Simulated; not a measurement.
**V_Zn (0) in a 40-atom cell of KZnF3 (Pm-3m)**

Aim: the structure, spin and electronic states of V_Zn in KZnF3 (Pm-3m) with charge 0. The model is a cell of 40 host atoms with 1 Zn taken out.

Main program and level: unnamed code; plane-wave PAW DFT, PBEsol; relaxation and single points of a defect supercell.

## 1. Set-up

The cell holds 39 atoms: 8 K, 7 Zn and 24 F. Its edges and angles: a = 8.104 Å, b = 8.104 Å, c = 8.104 Å, α = 90.0°, β = 90.0°, γ = 90.0°. It derives from KZnF3 (space group Pm-3m). Nearest the centre at fractional (0.750, 0.250, 0.250): F22 at 2.03 Å, F29 at 2.03 Å, F23 at 2.03 Å, F24 at 2.03 Å, F33 at 2.03 Å, F3 at 2.03 Å, K30 at 3.51 Å, K21 at 3.51 Å.

The host's dielectric constants go in as inputs: 2.43 for the electrons alone, 9.94 with the ions, computed on the host (DFPT, PBEsol).

The cell's shortest repeat is 8.1 Å.

The total moment is held at 2 μB.

## 2. Relaxing the atoms, PBEsol

Each atom starts 0.03 Å or so off its site in a random direction: a symmetric start keeps its symmetry, and would miss off-centre moves and Jahn–Teller distortions. Forces are taken at one point at (¼, ¼, ¼). The moment is locked at 2 μB to get this spin state; other moments, where tried, are runs of their own.

Input file q0_M2.relax/input.yaml:

```yaml
crystal:
  lattice:
    - [8.10382899, 0.0, 0.0]
    - [0.0, 8.10382899, 0.0]
    - [0.0, 0.0, 8.10382899]
  atoms:
    - { symbol: K, position: [0.0, 0.0, 0.0] }
    - { symbol: Zn, position: [0.25, 0.25, 0.25] }
    - { symbol: F, position: [0.0, 0.25, 0.25] }
    - { symbol: F, position: [0.25, 0.0, 0.25] }
    - { symbol: F, position: [0.25, 0.25, 0.0] }
    - { symbol: K, position: [0.0, 0.0, 0.5] }
    - { symbol: Zn, position: [0.25, 0.25, 0.75] }
    - { symbol: F, position: [0.0, 0.25, 0.75] }
    - { symbol: F, position: [0.25, 0.0, 0.75] }
    - { symbol: F, position: [0.25, 0.25, 0.5] }
    - { symbol: K, position: [0.0, 0.5, 0.0] }
    - { symbol: Zn, position: [0.25, 0.75, 0.25] }
    - { symbol: F, position: [0.0, 0.75, 0.25] }
    - { symbol: F, position: [0.25, 0.5, 0.25] }
    - { symbol: F, position: [0.25, 0.75, 0.0] }
    - { symbol: K, position: [0.0, 0.5, 0.5] }
    - { symbol: Zn, position: [0.25, 0.75, 0.75] }
    - { symbol: F, position: [0.0, 0.75, 0.75] }
    - { symbol: F, position: [0.25, 0.5, 0.75] }
    - { symbol: F, position: [0.25, 0.75, 0.5] }
    - { symbol: K, position: [0.5, 0.0, 0.0] }
    - { symbol: F, position: [0.5, 0.25, 0.25] }
    - { symbol: F, position: [0.75, 0.0, 0.25] }
    - { symbol: F, position: [0.75, 0.25, 0.0] }
    - { symbol: K, position: [0.5, 0.0, 0.5] }
    - { symbol: Zn, position: [0.75, 0.25, 0.75] }
    - { symbol: F, position: [0.5, 0.25, 0.75] }
    - { symbol: F, position: [0.75, 0.0, 0.75] }
    - { symbol: F, position: [0.75, 0.25, 0.5] }
    - { symbol: K, position: [0.5, 0.5, 0.0] }
    - { symbol: Zn, position: [0.75, 0.75, 0.25] }
    - { symbol: F, position: [0.5, 0.75, 0.25] }
    - { symbol: F, position: [0.75, 0.5, 0.25] }
    - { symbol: F, position: [0.75, 0.75, 0.0] }
    - { symbol: K, position: [0.5, 0.5, 0.5] }
    - { symbol: Zn, position: [0.75, 0.75, 0.75] }
    - { symbol: F, position: [0.5, 0.75, 0.75] }
    - { symbol: F, position: [0.75, 0.5, 0.75] }
    - { symbol: F, position: [0.75, 0.75, 0.5] }
  host:
    repeats: [2, 2, 2]
    atoms:
      - { symbol: K, position: [0.0, 0.0, 0.0] }
      - { symbol: Zn, position: [0.5, 0.5, 0.5] }
      - { symbol: F, position: [0.0, 0.5, 0.5] }
      - { symbol: F, position: [0.5, 0.0, 0.5] }
      - { symbol: F, position: [0.5, 0.5, 0.0] }
basis:
  ecutwfc: 420
  xc_grid: 2
hamiltonian:
  xc: pbesol
kpoints:
  mp_grid: { grid: [1, 1, 1], shift: [0.25, 0.25, 0.25] }
magnetization:
  spin_polarized: true
  initial_magnetization: 2
  spin_locking: { lock_magnetization: hard }
scf:
  occupations: { method: fixed }
  max_iter: 100
output:
  forces: true
  charged_corrections:
    epsilon: 2.43
    static_epsilon: 9.94
    defect_position: [0.75, 0.25, 0.25]
relax:
  f_tol: 0.03
  max_steps: 80
  random_displacement: { amplitude: 0.03, seed: 3604 }
checkpoint:
  write: "../q0_M2.relax.run"
  compress: false
  write_wavefunctions: true
  write_every: 100000
```

Command:

```
$ dft run input.yaml --threads 4 --pin off --max-ram 6594MiB --backend cpu --events-out ev --progress --plain --runs-dir out
```

Numbers of over 12 decimals in the logs are rounded to 6 here.

The log of the run:

```text
[... repeated set-up lines and file paths are left out, and long positions are rounded to six places ...]
Engine: dft, aarch64-unknown-linux-gnu
Pseudopotentials: kind: paw
Pseudopotential: K, paw, valence charge 9, recommended cutoff 420 eV (normal), K.paw
Pseudopotential: Zn, paw, valence charge 12, recommended cutoff 420 eV (normal), Zn.paw
Pseudopotential: F, paw, valence charge 7, recommended cutoff 420 eV (normal), F.paw
Functional definition: PBEsol
  exchange = pbesol_x
  correlation = pbesol_c
Crystal: 39 atoms, lattice volume = 532.195 Å³
Basis set: ecut = 420 eV, 10395 PW (Γ), exchange–correlation on 120×120×120 points (8 copies of the dense FFT grid, shifted against one another)
Bands: 202, of which v1, the nominal top of the filled ones, is band 162 counted from 1 (161 counted from 0)
Symmetry: 1 space group operations
k-points: 1
Non-local potential: K, projectors of the file, l = 0: 3, l = 1: 2, l = 2: 2
Non-local potential: Zn, projectors of the file, l = 0: 2, l = 1: 2, l = 2: 3, l = 3: 1
Non-local potential: F, projectors of the file, l = 0: 2, l = 1: 2, l = 2: 1
PAW form: soft (Blöchl's): semilocal exchange-correlation on the pseudo side does not see the compensation charge
PAW frozen core: K, regenerated for the run's functional, and the local potential with it (the file was generated under x = pbe(κ = 0.804, μ = 0.219515), c = pbe(β = 0.066725))
PAW frozen core: Zn, regenerated for the run's functional, and the local potential with it (the file was generated under x = pbe(κ = 0.804, μ = 0.219515), c = pbe(β = 0.066725))
PAW frozen core: F, regenerated for the run's functional, and the local potential with it (the file was generated under x = pbe(κ = 0.804, μ = 0.219515), c = pbe(β = 0.066725))
PAW one-centre angular grid: K, 110 points (default); XC on 64 Gauss nodes
PAW one-centre angular grid: Zn, 590 points (default); XC on 64 Gauss nodes
PAW one-centre angular grid: F, 110 points (default); XC on 64 Gauss nodes
Initial density: superposition of atomic densities (chi_scale 0.1, normalization cell, long waves kept (reshape's long-wave potential 0.36 eV rms))
Starting moments: Σ|m| = 2 μB on 39 of 39 sites
Initial wavefunctions: pseudopotential atomic-orbital guess
Functional: x = pbesol(κ = 0.804, μ = 0.123457), c = pbesol(β = 0.046)
SCF iter   1: F=—  HF=-54382.691226 eV  |F-HF|=—  |Δ(HF+E_count)|=         —  Δρ=1.01e-1 (↑9.06e-2 ↓1.01e-1)  dr2=1.56e2  dr2_m=8.00e-1  M=2.000 μB ∫|m|=2.123 μB  β_m=0.30  ethr=3.10e-3  ⟨swp⟩=6.0  Hψ=1202  notcnv=0  defer=72
preconditioner: auto → Resta (q_TF=auto, 2.512 Å⁻¹)  ε∞=4.3  [insulator: Δε(μ)=0.017 eV  Ē_g=15.573 eV  n_scr=146 (ndim 8)  ℏωp=28.2 eV  f_vac=0.010  ε∞_Penn≈4.3]
spin=Collinear: Resta preconditioning applied to the charge; magnetization (m = ρ↑ − ρ↓) channel mixes plain (no charge-response kernel on spin).
SCF iter   2: F=—  HF=-54344.379300 eV  |F-HF|=—  |Δ(HF+E_count)|=    3.83e1  Δρ=4.42e-2 (↑3.55e-2 ↓4.42e-2)  dr2=3.03e1  dr2_m=6.67e-1  M=2.000 μB ∫|m|=2.122 μB  β_m=0.37  ethr=3.10e-3  ⟨swp⟩=3.0  Hψ=779  notcnv=0  defer=75
SCF iter   3: F=—  HF=-54336.040694 eV  |F-HF|=—  |Δ(HF+E_count)|=    8.34e0  Δρ=3.95e-2 (↑1.67e-2 ↓3.95e-2)  dr2=1.61e1  dr2_m=1.24e0  M=2.000 μB ∫|m|=2.168 μB  β_m=0.39  ethr=3.10e-3  ⟨swp⟩=2.0  Hψ=743  notcnv=0  defer=72
SCF iter   4: F=—  HF=-54334.009433 eV  |F-HF|=—  |Δ(HF+E_count)|=    2.03e0  Δρ=2.36e-2 (↑1.15e-2 ↓2.36e-2)  dr2=5.92e0  dr2_m=4.13e-1  M=2.000 μB ∫|m|=2.150 μB  β_m=0.41  ethr=3.10e-3  ⟨swp⟩=2.0  Hψ=737  notcnv=0  defer=74
SCF iter   5: F=—  HF=-54332.921693 eV  |F-HF|=—  |Δ(HF+E_count)|=    1.09e0  Δρ=2.15e-2 (↑7.40e-3 ↓2.15e-2)  dr2=4.11e0  dr2_m=3.77e-1  M=2.000 μB ∫|m|=2.171 μB  β_m=0.37  ethr=1.83e-3  ⟨swp⟩=2.5  Hψ=619  notcnv=0  defer=75
SCF iter   6: F=—  HF=-54332.507697 eV  |F-HF|=—  |Δ(HF+E_count)|=   4.14e-1  Δρ=1.07e-2 (↑3.58e-3 ↓1.07e-2)  dr2=9.36e-1  dr2_m=1.20e-1  M=2.000 μB ∫|m|=2.177 μB  β_m=0.50  ethr=1.27e-3  ⟨swp⟩=2.0  Hψ=593  notcnv=0  defer=75
SCF iter   7: F=—  HF=-54332.444341 eV  |F-HF|=—  |Δ(HF+E_count)|=   6.34e-2  Δρ=8.56e-3 (↑2.74e-3 ↓8.56e-3)  dr2=5.74e-1  dr2_m=6.74e-2  M=2.000 μB ∫|m|=2.180 μB  β_m=0.47  ethr=2.89e-4  ⟨swp⟩=3.0  Hψ=751  notcnv=0  defer=76
SCF iter   8: F=—  HF=-54332.390282 eV  |F-HF|=—  |Δ(HF+E_count)|=   5.41e-2  Δρ=6.02e-3 (↑1.78e-3 ↓6.02e-3)  dr2=2.48e-1  dr2_m=3.25e-2  M=2.000 μB ∫|m|=2.183 μB  β_m=0.43  ethr=1.77e-4  ⟨swp⟩=2.0  Hψ=706  notcnv=0  defer=76
SCF iter   9: F=—  HF=-54332.362382 eV  |F-HF|=—  |Δ(HF+E_count)|=   2.79e-2  Δρ=2.93e-3 (↑7.82e-4 ↓2.93e-3)  dr2=5.37e-2  dr2_m=9.13e-3  M=2.000 μB ∫|m|=2.186 μB  β_m=0.50  ethr=7.66e-5  ⟨swp⟩=2.0  Hψ=493  notcnv=0  defer=76
SCF iter  10: F=—  HF=-54332.359534 eV  |F-HF|=—  |Δ(HF+E_count)|=   2.85e-3  Δρ=2.00e-3 (↑4.59e-4 ↓2.00e-3)  dr2=2.45e-2  dr2_m=4.17e-3  M=2.000 μB ∫|m|=2.188 μB  β_m=0.47  ethr=1.66e-5  ⟨swp⟩=2.5  Hψ=611  notcnv=0  defer=76
SCF iter  11: F=—  HF=-54332.358491 eV  |F-HF|=—  |Δ(HF+E_count)|=   1.04e-3  Δρ=8.58e-4 (↑2.96e-4 ↓8.58e-4)  dr2=4.34e-3  dr2_m=8.10e-4  M=2.000 μB ∫|m|=2.188 μB  β_m=0.50  ethr=7.55e-6  ⟨swp⟩=2.0  Hψ=612  notcnv=0  defer=76
SCF iter  12: F=—  HF=-54332.359791 eV  |F-HF|=—  |Δ(HF+E_count)|=   1.30e-3  Δρ=4.18e-4 (↑1.37e-4 ↓4.18e-4)  dr2=1.07e-3  dr2_m=1.91e-4  M=2.000 μB ∫|m|=2.188 μB  β_m=0.60  ethr=1.34e-6  ⟨swp⟩=2.0  Hψ=676  notcnv=0  defer=75
SCF iter  13: F=—  HF=-54332.360132 eV  |F-HF|=—  |Δ(HF+E_count)|=   3.41e-4  Δρ=2.68e-4 (↑8.98e-5 ↓2.68e-4)  dr2=4.88e-4  dr2_m=6.09e-5  M=2.000 μB ∫|m|=2.188 μB  β_m=0.51  ethr=3.30e-7  ⟨swp⟩=2.0  Hψ=614  notcnv=0  defer=76
SCF iter  14: F=—  HF=-54332.360095 eV  |F-HF|=—  |Δ(HF+E_count)|=   3.72e-5  Δρ=1.67e-4 (↑4.12e-5 ↓1.67e-4)  dr2=1.86e-4  dr2_m=2.77e-5  M=2.000 μB ∫|m|=2.188 μB  β_m=0.45  ethr=1.51e-7  ⟨swp⟩=2.0  Hψ=614  notcnv=0  defer=76
SCF iter  15: F=—  HF=-54332.360097 eV  |F-HF|=—  |Δ(HF+E_count)|=   2.17e-6  Δρ=5.35e-5 (↑2.76e-5 ↓5.35e-5)  dr2=2.87e-5  dr2_m=2.44e-6  M=2.000 μB ∫|m|=2.188 μB  β_m=0.44  ethr=5.74e-8  ⟨swp⟩=2.0  Hψ=602  notcnv=0  defer=76
SCF iter  16: F=—  HF=-54332.360109 eV  |F-HF|=—  |Δ(HF+E_count)|=   1.12e-5  Δρ=3.30e-5 (↑1.28e-5 ↓3.30e-5)  dr2=8.76e-6  dr2_m=1.07e-6  M=2.000 μB ∫|m|=2.188 μB  β_m=0.52  ethr=6.94e-9  ⟨swp⟩=3.0  Hψ=1008  notcnv=0
SCF iter  17: F=-54332.360114 eV  HF=-54332.360114 eV  |F-HF|=1.58e-7  |Δ(HF+E_count)|=   5.07e-6  Δρ=1.55e-5 (↑7.84e-6 ↓1.55e-5)  dr2=2.48e-6  dr2_m=1.76e-7  M=2.000 μB ∫|m|=2.188 μB  ethr=2.70e-9  ⟨swp⟩=3.0  Hψ=930  notcnv=0
SCF 1 converged in 17 iterations: F = -54332.360114 eV  dr2 = 2.48e-6
[...]
SCF iter  10: F=—  HF=-54333.746277 eV  |F-HF|=—  |Δ(HF+E_count)|=   1.25e-7  Δρ=8.78e-6 (↑1.81e-6 ↓8.78e-6)  dr2=5.31e-7  dr2_m=7.62e-8  M=2.000 μB ∫|m|=2.178 μB  β_m=0.36  ethr=1.06e-10  ⟨swp⟩=2.0  Hψ=572  notcnv=0  defer=64
SCF iter  11: F=-54333.746277 eV  HF=-54333.746277 eV  |F-HF|=1.51e-8  |Δ(HF+E_count)|=   2.62e-8  Δρ=1.51e-6 (↑1.45e-6 ↓1.51e-6)  dr2=2.04e-8  dr2_m=1.49e-9  M=2.000 μB ∫|m|=2.178 μB  ethr=3.09e-11  ⟨swp⟩=2.0  Hψ=987  notcnv=0
SCF 6 converged in 11 iterations: F = -54333.746277 eV  dr2 = 2.04e-8
relax step   6: F+E_penalty+E_count = -54333.74627655 eV  Δ(F+E_penalty+E_count) = -4.397e-4 eV  max|allowed force component| = 2.394e-2 eV/Å  Δτ_max = 0.0105 Å  (11 SCF iters, accepted)
NSCF: frozen V_eff on 1 k-points
the band table was solved once a step of the walk had ended and its energy, with any forces and stress, was formed, with the checks that follow a solve (1759 applications of the Hamiltonian). They found nothing against the state; [...]
SCF converged after 11 iterations
Stability checked in part: among states of this total moment the steps that led to this state did not find it unstable. No probe was made; neither looks for a lower state of another moment (fixed_total_moment; see scf.lower_state_search)
Magnetization: 2.0000 μB (163.0000 up, 161.0000 down)
Absolute magnetization: 2.1843 μB (∫|ρ↑−ρ↓|, with the PAW one-centre terms)
Spin contamination: 0.0015 ħ² per cell (⟨S²⟩ above its minimum at these occupations)
Per-site moments (μB) at R_I (Å): [(-0.000540028, 1.140667), (0.152038, 0.761654), (0.109112, 0.761654), [... 36 left out ...]
Free energy (F): -54333.746277 eV
Harris-Foulkes:  -54333.746277 eV  (|F-HF|=1.51e-8)
Internal energy: -54333.746277 eV  (E = F + TS)
E sigma→0 (E₀):  -54333.746277 eV
Fermi energy:    3.069345 (↑ 3.026284, ↓ 3.069345) eV
--- Per-component energies (eV) ---
  E_band       = -1441.147602
  E_kinetic    = 7890.477550
  E_local      = -31759.714077  (includes V_loc(G=0)·N_el)
  E_nonlocal   = 6228.977773
  E_hartree    = 12470.293144
  E_xc         = -3898.245210
  E_vxc        = -4103.734366  (∫ρ·V_xc dr)
  E_paw        = -23308.578242  (= ΣΔE_a)
  E_vpaw       = -4637.786292  (= ΣTr[D̂ρ^β])
  E_aug_tail   = 0.045713  (compensation charges beyond the density's cutoff)
  E_ewald      = -21964.466117
  E_core_change = 7.463189  (= ΣΔE_core)
  E_smearing   = -0.000000  (= −TS)
  E_closure    = 0.000000  (closes the sum)
  Σ components = -54333.746277   (vs F -54333.746277, Δ=0.00e0)
--- Forces (eV/Å), atoms counted from 1 ---
  atom   1  K     -0.00266803     0.00068497     0.00078659
  atom   2  Zn    -0.00020184    -0.00202231    -0.00017079
  atom   3  F      0.00446009    -0.00158135     0.00013369
  atom   4  F     -0.00039103     0.00385004    -0.00273008
  atom   5  F     -0.00022324     0.00040945     0.00422245
  atom   6  K      0.00066730     0.00265540     0.00003719
  atom   7  Zn    -0.00026536    -0.00052836     0.00038559
  atom   8  F     -0.00417464     0.00010061     0.00002501
  atom   9  F      0.00032431    -0.02393827    -0.00023876
  atom  10  F      0.00095943    -0.00008666    -0.00427091
  atom  11  K     -0.00042038    -0.00044575     0.00102783
  atom  12  Zn     0.00035344     0.00038673     0.00013512
  atom  13  F     -0.00378293     0.00056820     0.00126574
  atom  14  F      0.00059156    -0.00433498     0.00264313
  atom  15  F      0.00111759     0.00183568    -0.02271842
  atom  16  K     -0.00105354    -0.00000062    -0.00143643
  atom  17  Zn    -0.00030312     0.00049722     0.00060259
  atom  18  F      0.02385985    -0.00174816     0.00015324
  atom  19  F      0.00039571     0.02312468    -0.00019363
  atom  20  F     -0.00145603    -0.00207297     0.02316734
  atom  21  K      0.00110369     0.00011088     0.00137357
  atom  22  F     -0.00575290     0.00372166     0.00030569
  atom  23  F     -0.00064560    -0.00500573    -0.00053456
  atom  24  F      0.00261784     0.00381640    -0.00601255
  atom  25  K      0.00060022     0.00071194    -0.00128531
  atom  26  Zn     0.00068837    -0.00162610     0.00056603
  atom  27  F      0.00437536     0.00020721    -0.00051984
  atom  28  F     -0.00178746     0.00447646    -0.00004970
  atom  29  F     -0.00241698    -0.00308977     0.00541980
  atom  30  K     -0.00071010    -0.00228767     0.00030774
  atom  31  Zn     0.00115602     0.00054723    -0.00070505
  atom  32  F      0.00385413    -0.00083664    -0.00103215
  atom  33  F     -0.00085807     0.00621988     0.00106171
  atom  34  F     -0.00003550    -0.00094025     0.00418281
  atom  35  K      0.00234428    -0.00039279    -0.00104212
  atom  36  Zn    -0.00041984     0.00129977     0.00031086
  atom  37  F     -0.02362530     0.00073399    -0.00058316
  atom  38  F      0.00147122    -0.00472576    -0.00014027
  atom  39  F      0.00023888    -0.00029088    -0.00444332
  max |Σ_I F_I| component: 1.26e-5 eV/Å
--- Band table (eV) ---
  k-point 0 ↑: bands = ["-23.1408", "-23.1255", "-23.1253", "-23.1188", [... 194 left out ...] "14.7739", "14.7754", "14.8625", "14.8742"]
  k-point 0 ↓: bands = ["-23.1410", "-23.1259", "-23.1257", "-23.1193", [... 194 left out ...] "14.7778", "14.7793", "14.8735", "14.8883"]
--- Relaxed structure (6 steps of the walk, 5 accepted, 0 SCFs on fresh bases) ---
  F+E_penalty+E_count = -54333.74627655 eV   max|allowed force component| = 2.394e-2 eV/Å
  atoms:
    - { symbol: K, position: [-0.009389, 0.010022, 0.009684] }
    - { symbol: Zn, position: [0.250327, 0.250331, 0.249945] }
    - { symbol: F, position: [0.022486, 0.251653, 0.250916] }
    - { symbol: F, position: [0.249883, -0.003168, 0.250999] }
    - { symbol: F, position: [0.250276, 0.250908, -0.003538] }
    - { symbol: K, position: [-0.009544, 0.010107, 0.490168] }
    - { symbol: Zn, position: [0.250283, 0.250344, 0.749945] }
    - { symbol: F, position: [0.003761, 0.249620, 0.750406] }
    - { symbol: F, position: [0.250480, 0.000585, 0.750037] }
    - { symbol: F, position: [0.250302, 0.249763, 0.503430] }
    - { symbol: K, position: [-0.009456, 0.490521, 0.009765] }
    - { symbol: Zn, position: [0.250297, 0.750316, 0.249933] }
    - { symbol: F, position: [0.003784, 0.750322, 0.249511] }
    - { symbol: F, position: [0.250740, 0.503799, 0.248895] }
    - { symbol: F, position: [0.249995, 0.750635, 0.000164] }
    - { symbol: K, position: [-0.008915, 0.491092, 0.490755] }
    - { symbol: Zn, position: [0.250301, 0.750336, 0.749931] }
    - { symbol: F, position: [5.404328439456738e-5, 0.750173, 0.749227] }
    - { symbol: F, position: [0.250052, 0.500104, 0.749861] }
    - { symbol: F, position: [0.250637, 0.750028, 0.499708] }
    - { symbol: K, position: [0.509520, 0.009502, 0.009138] }
    - { symbol: F, position: [0.478170, 0.248879, 0.248961] }
    - { symbol: F, position: [0.749349, -0.021872, 0.249071] }
    - { symbol: F, position: [0.748899, 0.248758, -0.022197] }
    - { symbol: K, position: [0.510041, 0.010064, 0.490157] }
    - { symbol: Zn, position: [0.750278, 0.250336, 0.749955] }
    - { symbol: F, position: [0.496801, 0.251058, 0.749517] }
    - { symbol: F, position: [0.751182, -0.003158, 0.749362] }
    - { symbol: F, position: [0.751657, 0.251859, 0.522110] }
    - { symbol: K, position: [0.510139, 0.490506, 0.009708] }
    - { symbol: Zn, position: [0.750291, 0.750280, 0.249957] }
    - { symbol: F, position: [0.496823, 0.750262, 0.250375] }
    - { symbol: F, position: [0.751324, 0.522428, 0.250819] }
    - { symbol: F, position: [0.751449, 0.750403, -0.003529] }
    - { symbol: K, position: [0.510014, 0.490577, 0.490205] }
    - { symbol: Zn, position: [0.750307, 0.750318, 0.749952] }
    - { symbol: F, position: [0.500541, 0.750555, 0.750677] }
    - { symbol: F, position: [0.749414, 0.503814, 0.750547] }
    - { symbol: F, position: [0.749126, 0.750243, 0.503435] }
```

Wall time 88 s (4 threads of Arm Neoverse V1, shared host); peak memory 1.5 GiB.

Relaxation path:

```
step  energy less that of the first step (eV)  largest force component (eV/Å)
   1                                   0.0000                          1.6765
   2                                  -0.9682                          1.1152
   3                                  -1.3633                          0.1965
   4                                  -1.3857                          0.0422
   5                                  -1.3837                          0.0321
   6                                  -1.3862                          0.0239
```

Relaxation step 5 was tried and not accepted.

The atoms that moved most (Å, from the sites as typed, ahead of the random displacement, the mean shift of all atoms taken out):

```
atom      dx      dy      dz  length
 F29   0.011   0.013   0.180   0.180
  F3   0.180   0.011   0.008   0.180
 F24  -0.011  -0.013  -0.179   0.180
 F23  -0.008  -0.180  -0.007   0.180
 F22  -0.179  -0.012  -0.008   0.180
 F33   0.008   0.179   0.007   0.180
  K6  -0.080   0.079  -0.079   0.138
 K30   0.080  -0.079   0.079   0.138
```

Final coordinates:

```xyz
39
Lattice="8.1038 0.0000 0.0000 0.0000 8.1038 0.0000 0.0000 0.0000 8.1038" Properties=species:S:1:pos:R:3 pbc="T T T"
K    -0.0761    0.0812    0.0785
Zn    2.0286    2.0286    2.0255
F     0.1822    2.0393    2.0334
F     2.0250   -0.0257    2.0341
F     2.0282    2.0333   -0.0287
K    -0.0773    0.0819    3.9722
Zn    2.0282    2.0287    6.0774
F     0.0305    2.0229    6.0812
F     2.0298    0.0047    6.0782
F     2.0284    2.0240    4.0797
K    -0.0766    3.9751    0.0791
Zn    2.0284    6.0804    2.0254
F     0.0307    6.0805    2.0220
F     2.0320    4.0827    2.0170
F     2.0259    6.0830    0.0013
K    -0.0722    3.9797    3.9770
Zn    2.0284    6.0806    6.0773
F     0.0004    6.0793    6.0716
F     2.0264    4.0528    6.0767
F     2.0311    6.0781    4.0495
K     4.1291    0.0770    0.0741
F     3.8750    2.0169    2.0175
F     6.0726   -0.1772    2.0184
F     6.0689    2.0159   -0.1799
K     4.1333    0.0816    3.9722
Zn    6.0801    2.0287    6.0775
F     4.0260    2.0345    6.0740
F     6.0875   -0.0256    6.0727
F     6.0913    2.0410    4.2311
K     4.1341    3.9750    0.0787
Zn    6.0802    6.0801    2.0256
F     4.0262    6.0800    2.0290
F     6.0886    4.2337    2.0326
F     6.0896    6.0811   -0.0286
K     4.1331    3.9756    3.9725
Zn    6.0804    6.0805    6.0775
F     4.0563    6.0824    6.0834
F     6.0731    4.0828    6.0823
F     6.0708    6.0798    4.0797
```

The largest force component ends at 0.0239 eV/Å, within the tolerance of 0.03 eV/Å. The energy fell by 1.39 eV, counted from the randomly displaced start.

Neighbours of the ideal centre at the end:

```
atom  distance (Å)
 F22         2.203
 F23         2.203
 F29         2.205
 F24         2.206
 F33         2.208
  F3         2.208
 K25         3.369
  K6         3.371
 K30         3.372
 K35         3.372
  K1         3.373
 K11         3.375
 K21         3.377
 K16         3.382
```

[end of part 1 of 3]

[Logs are printed without paths, hosts, clocks, repeated set-up lines and the standing remarks that a program may print on its own settings, such as how far it seeks lower states.]

[Hosts, paths, dates, database ids (printed as entryN), source tags and the programs' standing remarks are cut or masked in the printed files.]

[A defect's name tells the site on which it was built; relaxed atoms can leave that site.]

[For some hosts the program warned that the k-mesh of the response run may be too coarse for force constants and the static dielectric constant; such warnings are not shown here.]
